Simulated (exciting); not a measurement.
Consider CdS (Hawleyite), space group F-43m.

```
Cd S
1.0
     0.00000    2.91650    2.91650
     2.91650    0.00000    2.91650
     2.91650    2.91650    0.00000
Cd S
1 1
Cartesian
  0.0000 0.0000 0.0000
  4.3748 4.3748 4.3748
```

Absorber: atom 2, with 4 Cd at 2.53 Å (tetrahedral, site symmetry -43m). Method: exciting, all-electron LAPW+lo, PBE, exchange and screened direct term (singlet BSE), 4×4×4 shifted k points, 19 conduction bands, |G+q| up to 3 bohr⁻¹ (2.5 in the exchange term), full RPA screening with nempty = 42, Lorentzian half width 0.45 eV.

**Question.** Predict the S L₂,₃ near-edge structure at this level.

Bound core exciton? Undecided on this mesh: the first bright state (over 5 % of the brightest) lies at 0.21 eV from the Kohn–Sham onset and at -0.54 eV from the lowest bare transition of its own mesh. Maxima (height): 5.3 eV (0.50), 10.5 eV (1.00), 11.6 eV (0.99), 13.5 eV (0.82), 14.9 eV (0.77), 17.8 eV (0.78) and 20.7 eV (0.60); 2 lower ones aren't listed.

Energy from the Kohn–Sham onset, core level to the lowest empty state found on the meshes used; Im ε in relative units:

```
E (eV)  Im ε
  -2.0  0.02
  -1.5  0.03
  -1.0  0.04
  -0.5  0.06
   0.0  0.11
   0.5  0.17
   1.0  0.22
   1.5  0.26
   2.0  0.29
   2.5  0.31
   3.0  0.29
   3.5  0.31
   4.0  0.35
   4.5  0.38
   5.0  0.46
   5.5  0.49
   6.0  0.43
   6.5  0.44
   7.0  0.43
   7.5  0.44
   8.0  0.53
   8.5  0.62
   9.0  0.63
   9.5  0.77
  10.0  0.91
  10.5  1.00
  11.0  0.93
  11.5  0.97
  12.0  0.93
  12.5  0.79
  13.0  0.77
  13.5  0.82
  14.0  0.76
  14.5  0.72
  15.0  0.77
  15.5  0.67
  16.0  0.63
  16.5  0.65
  17.0  0.67
  17.5  0.75
  18.0  0.78
  18.5  0.75
  19.0  0.70
  19.5  0.63
  20.0  0.59
  20.5  0.60
  21.0  0.59
```

A mesh of 64 points doesn't converge binding energies, and fine structure above the first lines is partly noise of the mesh. The kernel cutoff is low for a compact core orbital, so the effect of exchange is a lower bound. The zero comes from the unshifted 4×4×4 ground-state mesh; it is exact only where the band minimum lies on that mesh. The conduction states carry no spin here, so the exchange coupling to the spinor core hole is only partly held. The Kohn–Sham onset, 150 eV, is no photon energy (tabulated edge of the element: 162.5 eV): the scale needs a rigid shift. No quasiparticle correction widens the gap or stretches the bands. Vibrations and energy-dependent lifetimes are left out. The structure is a published determination, not relaxed.

Measured cost of this study's runs, whether or not they are used above (exciting, PBE, LAPW, CdS, 2 atoms, k-mesh 4×4×4), all on 2 MPI ranks of Arm Neoverse V1, shared host:

| run | empty bands | runs | wall time |
| --- | --- | --- | --- |
| SCF | – | 2 | 15 s each |
| core-level BSE | 19 | 1 | 27 min |

Each time is that of one step. Some steps read the files of earlier runs, which need not all be listed here.

[Banner, clock and machine lines of the logs are left out without a mark of their own.]

[Logs are printed without paths, hosts, clocks, repeated set-up lines and the standing remarks that a program may print on its own settings, such as how far it seeks lower states.]

[Hosts, paths, dates, database ids (printed as entryN), source tags and the programs' standing remarks are cut or masked in the printed files.]
